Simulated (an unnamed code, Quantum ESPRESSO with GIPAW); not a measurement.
# From a shielding tensor to span, skew and asymmetry: 39K in KAlH4

A GIPAW calculation (PBEsol, plane-wave PAW, Quantum ESPRESSO with GIPAW in a patched development version; no macroscopic shape term) gives this shielding tensor, in ppm and Cartesian axes, for one K site of KAlH4 (atom 1; KH10; site symmetry m):

```
   1210.60        0.00        5.25
      0.00     1194.87        0.00
      4.00        0.00     1193.96
```

The cell is the Pnma form of a database entry, atoms relaxed, static and at 0 K.

**Task.** Find the isotropic shielding, the principal values, span and skew, and the reduced anisotropy and asymmetry.

1. The isotropic value is a third of the trace: (1210.60 + 1194.87 + 1193.96) / 3 = 1199.8 ppm.

2. Line positions depend to first order on the symmetric part alone, (σ + σᵀ)/2. The antisymmetric part, at most 0.6 ppm here, drops out. Less the isotropic value, the symmetric part is

```
     10.79        0.00        4.62
      0.00       -4.94        0.00
      4.62        0.00       -5.85
```

3. For this traceless matrix D, let p = tr(D²)/6 = 36.31 and q = det(D)/2 = 208.7. With φ = arccos(q / p^(3/2)) / 3 = 5.80°, the eigenvalues are 2√p cos(φ + 120°·m): 12.0, -4.9 and -7.0. So σ11 = 1192.8, σ22 = 1194.9 and σ33 = 1211.8 ppm.

4. Span Ω = σ33 − σ11 = 19.0 ppm. Skew κ = 3(σ_iso − σ22)/Ω = 0.78.

5. In the Haeberlen order, zz is the value farthest from σ_iso (1211.8), yy the nearest (1194.9). The reduced anisotropy is σ_zz − σ_iso = 12.0 ppm and η = (σ_yy − σ_xx)/(σ_zz − σ_iso) = 0.18.

6. From the shielding alone, a static powder pattern of a rigid site is 19.0 ppm wide, with its peak 16.9 ppm from the most shielded edge; the quadrupolar coupling of this nucleus reshapes it and can swamp it.

Wall times in the study that this comes from, which may hold more runs than are used here (PBEsol, KAlH4, 24 atoms, k-mesh 3×4×3, cutoff 55 Ry), all on 4 MPI ranks of Arm Neoverse V1, shared host:

| program | run | wall time |
| --- | --- | --- |
| Quantum ESPRESSO | SCF | 78 s |
| Quantum ESPRESSO's gipaw.x | NMR shieldings | 13 min |

Each time is that of one step. Some steps read the files of earlier runs, which need not all be listed here.

[Banner, clock, file and message-heading lines were taken out of the pw.x and gipaw.x logs.]

[Logs are printed without paths, hosts, clocks, repeated set-up lines and the standing remarks that a program may print on its own settings, such as how far it seeks lower states.]

[Hosts, paths, dates, database ids (printed as entryN), source tags and the programs' standing remarks are cut or masked in the printed files.]

[This study's Quantum ESPRESSO runs used a patched development version (8.0dev).]
